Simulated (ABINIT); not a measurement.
# TePb (Fm-3m): changed settings of a GW run in ABINIT

Aim: change inputs of a GW run on TePb (Fm-3m) and see what moves.

Main program and level: ABINIT 10.8.3; PBE and many-body steps on it, plane waves.

## (1) The starting structure

Symmetry: Fm-3m, No. 225, cubic system. Conventional cell: a = 6.462 Å, b = 6.462 Å, c = 6.462 Å, α = 90.00°, β = 90.00°, γ = 90.00°. Te has 6 Pb at 3.23 Å nearest. Nearest to Pb lie 6 Te at 3.23 Å. Farther neighbours and most contacts between anions are not listed.

The cell and positions come from the Crystallography Open Database and are kept as given unless a step says otherwise. Spin-orbit coupling is left out unless a step names it.

## (2) Screening, 4×4×4 mesh, 148 bands, screening to 163.3 eV

This step: ABINIT 10.8.3; RPA screening on PBE, plane waves, norm-conserving pseudopotentials.

The RPA dielectric matrix is built and inverted for each q.

run.abi

```
acell 3*1.0 Angstrom
rprim 
  -0.000000000000 3.231000000000 3.231000000000
  3.231000000000 0.000000000000 3.231000000000
  3.231000000000 3.231000000000 0.000000000000
ntypat 2
znucl 52 82
natom 2
typat 1 2
xred 
  0.500000000000 0.500000000000 0.500000000000
  0.000000000000 0.000000000000 0.000000000000
pp_dirpath "pseudos"
pseudos "Te.upf, Pb.upf"
ecut 39
ngkpt 4 4 4
nshiftk 1
shiftk 0 0 0
kptopt 1
chksymbreak 0
istwfk *1
occopt 1
irdwfk 1
optdriver 3
nband 148
ecuteps 6
inclvkb 2
awtr 1
symchi 1
indata_prefix "in"
outdata_prefix "out"
tmpdata_prefix "tmp"
```

The run is started by

```console
$ OMP_NUM_THREADS=1 mpirun -n 4 abinit run.abi > log
```

The log of the run:

```text
.Version 10.8.3 of ABINIT. v10.8.2 released Aug 2026.

 Symmetries : space group Fm -3 m (#225); Bravais cF (face-center cubic)
[... echo of the input left out ...]
== DATASET  1 ==================================================================
-   mpi_nproc: 4, omp_nthreads: 1 (-1 if OMP is not activated)

--- !DatasetInfo
iteration_state: {dtset: 1, }
dimensions: {natom: 2, nkpt: 8, mband: 148, nsppol: 1, nspinor: 1, nspden: 1, mpw: 5346, }
cutoff_energies: {ecut:  39.0, pawecutdg:  -1.0, }
electrons: {nelect:   4.60000000E+01, charge:   0.00000000E+00, occopt:   1.00000000E+00, tsmear:   1.00000000E-02, }

 SCREENING: Calculation of the susceptibility and dielectric matrices

 Based on a program developped by R.W. Godby, V. Olevano, G. Onida, and L. Reining.
 Incorporated in ABINIT by V. Olevano, G.-M. Rignanese, and M. Torrent.
.Using double precision arithmetic ; gwpc =  8

[... cell and pseudopotentials left out ...]
--------------------------------------------------------------------------------

 ==== K-mesh for the wavefunctions ====
 Number of points in the irreducible wedge :     8
[... list of points left out ...]
 Together with 48 symmetry operations and time-reversal symmetry
 yields    64 points in the full Brillouin Zone.

 ==== Q-mesh for the screening function ====
 Number of points in the irreducible wedge :     8
[... list of points left out ...]
 Together with 48 symmetry operations and time-reversal symmetry
 yields    64 points in the full Brillouin Zone.

 setmesh: FFT mesh size selected  =    36x   36x   36
          total number of points  =        46656

 vcoul_init : cutoff-mode = AUXILIARY_FUNCTION
 q-points for optical limit:   1
     1)      0.000010    0.000020    0.000030

- screening: taking advantage of time-reversal symmetry
- Maximum band index for partially occupied states nbvw = 23
- Remaining bands to be divided among processors   nbcw = 125
- Number of bands treated by each node ~31

 Number of electrons calculated from density =   46.0000; Expected =   46.0000
 average of density, n =  0.101046
 r_s =    1.3319
 omega_plasma =   30.6631 [eV]

 calculating chi0 at frequencies [eV] :
  1    0.000000E+00    0.000000E+00
  2    0.000000E+00    3.066308E+01

--------------------------------------------------------------------------------
  q-point number  1        q = ( 0.000000, 0.000000, 0.000000) [r.l.u.]
--------------------------------------------------------------------------------
[... chi0 elements left out ...]
 For q-point:  0.000010 0.000020 0.000030
  dielectric constant =  38.5469
  dielectric constant without local fields =  41.2395

  Average fulfillment of the sum rule on Im[epsilon] for q-point    1 :     68.65  [%]
[... wings left out ...]
  q-point number  2        q = ( 0.250000, 0.000000, 0.000000) [r.l.u.]
--------------------------------------------------------------------------------
[... chi0 elements left out ...]
  Average fulfillment of the sum rule on Im[epsilon] for q-point    2 :     80.20  [%]

 [... 6 further q-points ...]
```

Wall time 2 min (4 MPI ranks of Arm Neoverse V2, shared host); peak memory 1.9 GiB.

This step gave:

| Item | Value |
| --- | --- |
| ε∞ with local fields, on this mesh, along the program's q direction | 38.55 |
| the same without local fields | 41.24 |
| plasma frequency | 30.66 eV |
| plane waves in the screening matrix | 331 |

Local fields lower ε∞ by 7 %.

## (3) Base

The self-energy is evaluated for the states that the input lists, and the levels follow from it, in one-shot runs by the linearised quasiparticle equation.

This step: G0W0 on PBE, plane waves, norm-conserving pseudopotentials.

Changes to run.abi since step 2:

```diff
@@ -23,8 +23,17 @@
 irdwfk 1
-optdriver 3
+optdriver 4
 nband 148
+gwcalctyp 0
+ecutsigx 39
+symsigma 1
+nkptgw 2
+kptgw 
+  0.5000000000 0.0000000000 0.0000000000
+  0.0000000000 0.0000000000 0.0000000000
+bdgw 
+  21 26
+  21 26
 ecuteps 6
-inclvkb 2
-awtr 1
-symchi 1
+irdscr 1
+ppmodel 1
 indata_prefix "in"
```

The log of the run:

```text
.Version 10.8.3 of ABINIT. v10.8.2 released Aug 2026.

 Symmetries : space group Fm -3 m (#225); Bravais cF (face-center cubic)
[... echo of the input left out ...]
== DATASET  1 ==================================================================
-   mpi_nproc: 4, omp_nthreads: 1 (-1 if OMP is not activated)

--- !DatasetInfo
iteration_state: {dtset: 1, }
dimensions: {natom: 2, nkpt: 8, mband: 148, nsppol: 1, nspinor: 1, nspden: 1, mpw: 5346, }
cutoff_energies: {ecut:  39.0, pawecutdg:  -1.0, }
electrons: {nelect:   4.60000000E+01, charge:   0.00000000E+00, occopt:   1.00000000E+00, tsmear:   1.00000000E-02, }

 SIGMA: Calculation of the GW corrections

 Based on a program developped by R.W. Godby, V. Olevano, G. Onida, and L. Reining.
 Incorporated in ABINIT by V. Olevano, G.-M. Rignanese, and M. Torrent.
.Using double precision arithmetic ; gwpc =  8

[... cell and pseudopotentials left out ...]
--------------------------------------------------------------------------------

 ==== K-mesh for the wavefunctions ====
 Number of points in the irreducible wedge :     8
[... list of points left out ...]
 Together with 48 symmetry operations and time-reversal symmetry
 yields    64 points in the full Brillouin Zone.

 ==== Q-mesh for screening function ====
 Number of points in the irreducible wedge :     8
[... list of points left out ...]
 Together with 48 symmetry operations and time-reversal symmetry
 yields    64 points in the full Brillouin Zone.

 vcoul_init : cutoff-mode = AUXILIARY_FUNCTION
 q-points for optical limit:   1
     1)      0.000010    0.000020    0.000030
 setmesh: FFT mesh size selected  =    50x   50x   50
          total number of points  =       125000

 Number of electrons calculated from density =   46.0000; Expected =   46.0000
 average of density, n =  0.101046
 r_s =    1.3319
 omega_plasma =   30.6631 [eV]

 === KS Band Gaps ===
  >>>> For spin  1
   Minimum direct gap =   0.7389 [eV], located at k-point      :   0.5000  0.0000  0.0000
   Fundamental gap    =   0.7389 [eV], Top of valence bands at :   0.5000  0.0000  0.0000
                                       Bottom of conduction at :   0.5000  0.0000  0.0000
 SIGMA fundamental parameters:
 PLASMON POLE MODEL  1
 number of plane-waves for SigmaX                 5209
 number of plane-waves for SigmaC and W            331
 number of plane-waves for wavefunctions          5209
 number of bands                                   148
 number of independent spin polarizations            1
 number of spinorial components                      1
 number of k-points in IBZ                           8
 number of q-points in IBZ                           8
 number of symmetry operations                      48
 number of k-points in BZ                           64
 number of q-points in BZ                           64
 number of frequencies for dSigma/dE                 9
 frequency step for dSigma/dE [eV]                0.25
 number of omega for Sigma on real axis              0
 max omega for Sigma on real axis  [eV]           0.00
 zcut for avoiding poles [eV]                     0.10

 EPSILON^-1 parameters (SCR file):
 dimension of the eps^-1 matrix on file            331
 dimension of the eps^-1 matrix used               331
 number of plane-waves for wavefunctions          5209
 number of bands                                   148
 number of q-points in IBZ                           8
 number of frequencies                               2
 number of real frequencies                          1
 number of imag frequencies                          1

 matrix elements of self-energy operator (all in [eV])

 Perturbative Calculation

--- !SelfEnergy_ee
iteration_state: {dtset: 1, }
kpoint     : [   0.500,    0.000,    0.000, ]
spin       : 1
KS_gap     :    0.739
QP_gap     :    0.880
Delta_QP_KS:    0.141
data: !SigmaeeData |
     Band     E0 <VxcDFT>   SigX SigC(E0)      Z dSigC/dE  Sig(E)    E-E0       E
       21   6.340 -12.692 -14.527   1.292   0.790  -0.265 -13.121  -0.429   5.911
       22   6.340 -12.692 -14.527   1.292   0.790  -0.265 -13.121  -0.429   5.911
       23   7.229 -13.010 -13.885   0.546   0.799  -0.251 -13.273  -0.262   6.967
       24   7.968 -10.337  -7.126  -3.361   0.809  -0.236 -10.458  -0.122   7.846
       25   8.507 -10.665  -7.476  -3.327   0.807  -0.239 -10.777  -0.112   8.395
       26   8.507 -10.665  -7.476  -3.327   0.807  -0.239 -10.777  -0.112   8.395

--- !SelfEnergy_ee
iteration_state: {dtset: 1, }
kpoint     : [   0.000,    0.000,    0.000, ]
spin       : 1
KS_gap     :    5.425
QP_gap     :    5.939
Delta_QP_KS:    0.513
data: !SigmaeeData |
     Band     E0 <VxcDFT>   SigX SigC(E0)      Z dSigC/dE  Sig(E)    E-E0       E
[...]
24  11.309 -11.610  -7.068  -4.459   0.792  -0.263 -11.545   0.066  11.374
       25  11.309 -11.610  -7.068  -4.459   0.792  -0.263 -11.545   0.066  11.374
       26  11.309 -11.610  -7.068  -4.459   0.792  -0.263 -11.545   0.066  11.374

== END DATASET(S) ==============================================================
================================================================================

 -outvars: echo values of variables after computation  --------
           etotal      0.0000000000E+00
            nband         148
             nkpt           8
          spgroup         225
 [... the other variables as echoed above ...]

 Calculation completed.
```

It took 26 s on 4 MPI ranks; peak memory 1.6 GiB.

This step gave:

| Item | Value |
| --- | --- |
| G0W0 gap on the points computed | 0.8790 eV |
| starting gap on the mesh | 0.7388 eV |
| k of the valence top | 0.5, 0, 0 |
| k of the conduction bottom | 0.5, 0, 0 |
| Z at the valence top | 0.799 |
| Z at the conduction bottom | 0.809 |
| least direct G0W0 gap on the computed points | 0.8790 eV |

The gap on the mesh goes from 0.74 eV to 0.88 eV, a correction of +0.14 eV.

## (4) Scissors in G

Changes to run.abi since step 3:

```diff
@@ -38,2 +38,3 @@
 ppmodel 1
+mbpt_sciss 0.5 eV
 indata_prefix "in"
```

The log of the run:

```text
.Version 10.8.3 of ABINIT. v10.8.2 released Aug 2026.

 Symmetries : space group Fm -3 m (#225); Bravais cF (face-center cubic)
[... echo of the input left out ...]
== DATASET  1 ==================================================================
-   mpi_nproc: 4, omp_nthreads: 1 (-1 if OMP is not activated)

--- !DatasetInfo
iteration_state: {dtset: 1, }
dimensions: {natom: 2, nkpt: 8, mband: 148, nsppol: 1, nspinor: 1, nspden: 1, mpw: 5346, }
cutoff_energies: {ecut:  39.0, pawecutdg:  -1.0, }
electrons: {nelect:   4.60000000E+01, charge:   0.00000000E+00, occopt:   1.00000000E+00, tsmear:   1.00000000E-02, }

 SIGMA: Calculation of the GW corrections

 Based on a program developped by R.W. Godby, V. Olevano, G. Onida, and L. Reining.
 Incorporated in ABINIT by V. Olevano, G.-M. Rignanese, and M. Torrent.
.Using double precision arithmetic ; gwpc =  8

[... cell and pseudopotentials left out ...]
--------------------------------------------------------------------------------

 ==== K-mesh for the wavefunctions ====
 Number of points in the irreducible wedge :     8
[... list of points left out ...]
 Together with 48 symmetry operations and time-reversal symmetry
 yields    64 points in the full Brillouin Zone.

 ==== Q-mesh for screening function ====
 Number of points in the irreducible wedge :     8
[... list of points left out ...]
 Together with 48 symmetry operations and time-reversal symmetry
 yields    64 points in the full Brillouin Zone.

 vcoul_init : cutoff-mode = AUXILIARY_FUNCTION
 q-points for optical limit:   1
     1)      0.000010    0.000020    0.000030
 setmesh: FFT mesh size selected  =    50x   50x   50
          total number of points  =       125000

 Number of electrons calculated from density =   46.0000; Expected =   46.0000
[...]
max omega for Sigma on real axis  [eV]           0.00
 zcut for avoiding poles [eV]                     0.10
 scissor energy [eV]                              0.50

 EPSILON^-1 parameters (SCR file):
 dimension of the eps^-1 matrix on file            331
 dimension of the eps^-1 matrix used               331
 number of plane-waves for wavefunctions          5209
 number of bands                                   148
 number of q-points in IBZ                           8
 number of frequencies                               2
 number of real frequencies                          1
 number of imag frequencies                          1

 matrix elements of self-energy operator (all in [eV])

 Perturbative Calculation

--- !SelfEnergy_ee
iteration_state: {dtset: 1, }
kpoint     : [   0.500,    0.000,    0.000, ]
spin       : 1
KS_gap     :    0.739
QP_gap     :    0.921
Delta_QP_KS:    0.183
data: !SigmaeeData |
     Band     E0 <VxcDFT>   SigX SigC(E0)      Z dSigC/dE  Sig(E)    E-E0       E
       21   6.340 -12.692 -14.527   1.329   0.792  -0.263 -13.093  -0.401   5.940
       22   6.340 -12.692 -14.527   1.329   0.792  -0.263 -13.093  -0.401   5.940
       23   7.229 -13.010 -13.885   0.589   0.801  -0.248 -13.239  -0.229   7.000
[...]
--- !SelfEnergy_ee
iteration_state: {dtset: 1, }
kpoint     : [   0.000,    0.000,    0.000, ]
spin       : 1
KS_gap     :    5.425
QP_gap     :    6.003
Delta_QP_KS:    0.577
data: !SigmaeeData |
     Band     E0 <VxcDFT>   SigX SigC(E0)      Z dSigC/dE  Sig(E)    E-E0       E
[...]
25  11.309 -11.610  -7.068  -4.475   0.792  -0.262 -11.453   0.157  11.466
       26  11.309 -11.610  -7.068  -4.475   0.792  -0.262 -11.453   0.157  11.466

== END DATASET(S) ==============================================================
================================================================================

 -outvars: echo values of variables after computation  --------
           etotal      0.0000000000E+00
            nband         148
             nkpt           8
          spgroup         225
 [... the other variables as echoed above ...]

 Calculation completed.
```

Run time: 25 s. Hardware: 4 MPI ranks; peak memory 1.6 GiB.

Numbers from this step:

| Item | Value |
| --- | --- |
| G0W0 gap on the points computed | 0.9220 eV |
| starting gap on the mesh | 0.7388 eV |
| k of the valence top | 0.5, 0, 0 |
| k of the conduction bottom | 0.5, 0, 0 |
| Z at the valence top | 0.801 |
| Z at the conduction bottom | 0.81 |
| least direct G0W0 gap on the computed points | 0.9220 eV |

## (5) Exchange cutoff

Changes to run.abi since step 4:

```diff
@@ -26,3 +26,3 @@
 gwcalctyp 0
-ecutsigx 39
+ecutsigx 5.8
 symsigma 1
@@ -38,3 +38,2 @@
 ppmodel 1
-mbpt_sciss 0.5 eV
 indata_prefix "in"
```

The log of the run:

```text
.Version 10.8.3 of ABINIT. v10.8.2 released Aug 2026.

 Symmetries : space group Fm -3 m (#225); Bravais cF (face-center cubic)
[... echo of the input left out ...]
== DATASET  1 ==================================================================
-   mpi_nproc: 4, omp_nthreads: 1 (-1 if OMP is not activated)

--- !DatasetInfo
iteration_state: {dtset: 1, }
dimensions: {natom: 2, nkpt: 8, mband: 148, nsppol: 1, nspinor: 1, nspden: 1, mpw: 5346, }
cutoff_energies: {ecut:  39.0, pawecutdg:  -1.0, }
electrons: {nelect:   4.60000000E+01, charge:   0.00000000E+00, occopt:   1.00000000E+00, tsmear:   1.00000000E-02, }

 SIGMA: Calculation of the GW corrections

 Based on a program developped by R.W. Godby, V. Olevano, G. Onida, and L. Reining.
 Incorporated in ABINIT by V. Olevano, G.-M. Rignanese, and M. Torrent.
.Using double precision arithmetic ; gwpc =  8

[... cell and pseudopotentials left out ...]
--------------------------------------------------------------------------------

 ==== K-mesh for the wavefunctions ====
 Number of points in the irreducible wedge :     8
[... list of points left out ...]
 Together with 48 symmetry operations and time-reversal symmetry
 yields    64 points in the full Brillouin Zone.

 ==== Q-mesh for screening function ====
 Number of points in the irreducible wedge :     8
[... list of points left out ...]
 Together with 48 symmetry operations and time-reversal symmetry
 yields    64 points in the full Brillouin Zone.

 vcoul_init : cutoff-mode = AUXILIARY_FUNCTION
 q-points for optical limit:   1
     1)      0.000010    0.000020    0.000030
 setmesh: FFT mesh size selected  =    36x   36x   36
          total number of points  =        46656

 Number of electrons calculated from density =   46.0000; Expected =   46.0000
[...]
number of omega for Sigma on real axis              0
 max omega for Sigma on real axis  [eV]           0.00
 zcut for avoiding poles [eV]                     0.10

 EPSILON^-1 parameters (SCR file):
 dimension of the eps^-1 matrix on file            331
 dimension of the eps^-1 matrix used               307
 number of plane-waves for wavefunctions          5209
 number of bands                                   148
 number of q-points in IBZ                           8
 number of frequencies                               2
 number of real frequencies                          1
 number of imag frequencies                          1

 matrix elements of self-energy operator (all in [eV])

 Perturbative Calculation

--- !SelfEnergy_ee
iteration_state: {dtset: 1, }
kpoint     : [   0.500,    0.000,    0.000, ]
spin       : 1
KS_gap     :    0.739
QP_gap     :    0.594
Delta_QP_KS:   -0.145
data: !SigmaeeData |
     Band     E0 <VxcDFT>   SigX SigC(E0)      Z dSigC/dE  Sig(E)    E-E0       E
       21   6.340 -12.692 -13.553   1.292   0.790  -0.265 -12.352   0.340   6.680
       22   6.340 -12.692 -13.553   1.292   0.790  -0.265 -12.352   0.340   6.680
       23   7.229 -13.010 -12.855   0.547   0.799  -0.251 -12.449   0.562   7.790
[...]
--- !SelfEnergy_ee
iteration_state: {dtset: 1, }
kpoint     : [   0.000,    0.000,    0.000, ]
spin       : 1
KS_gap     :    5.425
QP_gap     :    5.882
Delta_QP_KS:    0.457
data: !SigmaeeData |
     Band     E0 <VxcDFT>   SigX SigC(E0)      Z dSigC/dE  Sig(E)    E-E0       E
[...]
25  11.309 -11.610  -6.324  -4.461   0.792  -0.263 -10.957   0.654  11.962
       26  11.309 -11.610  -6.324  -4.461   0.792  -0.263 -10.957   0.654  11.962

== END DATASET(S) ==============================================================
================================================================================

 -outvars: echo values of variables after computation  --------
           etotal      0.0000000000E+00
            nband         148
             nkpt           8
          spgroup         225
 [... the other variables as echoed above ...]

 Calculation completed.
```

It took 21 s on 4 MPI ranks; peak memory 1.6 GiB.

Numbers from this step:

| Property | Result |
| --- | --- |
| G0W0 gap on the points computed | 0.5940 eV |
| starting gap on the mesh | 0.7388 eV |
| k of the valence top | 0.5, 0, 0 |
| k of the conduction bottom | 0.5, 0, 0 |
| Z at the valence top | 0.799 |
| Z at the conduction bottom | 0.809 |
| least direct G0W0 gap on the computed points | 0.5940 eV |

[end of part 1 of 2]

[Paths, hosts, dates, memory and timing lines, banners, echoed tables and standing remarks are left out of the program output.]

[Logs are printed without paths, hosts, clocks, repeated set-up lines and the standing remarks that a program may print on its own settings, such as how far it seeks lower states.]

[Runs of the session that timed out or met a known fault of the program may be left out.]

[Hosts, paths, dates, database ids (printed as entryN), source tags and the programs' standing remarks are cut or masked in the printed files.]

[G0W0 gaps are taken among the corrected bands and points alone; a level outside them can change the order at an edge.]

[Where the unnamed code stands beside ABINIT at settings called matched, ABINIT's density can come from a denser mesh and the files from another edition; pairs whose starting gaps differed by over 0.03 eV were left out, so agreement reads better than it is.]
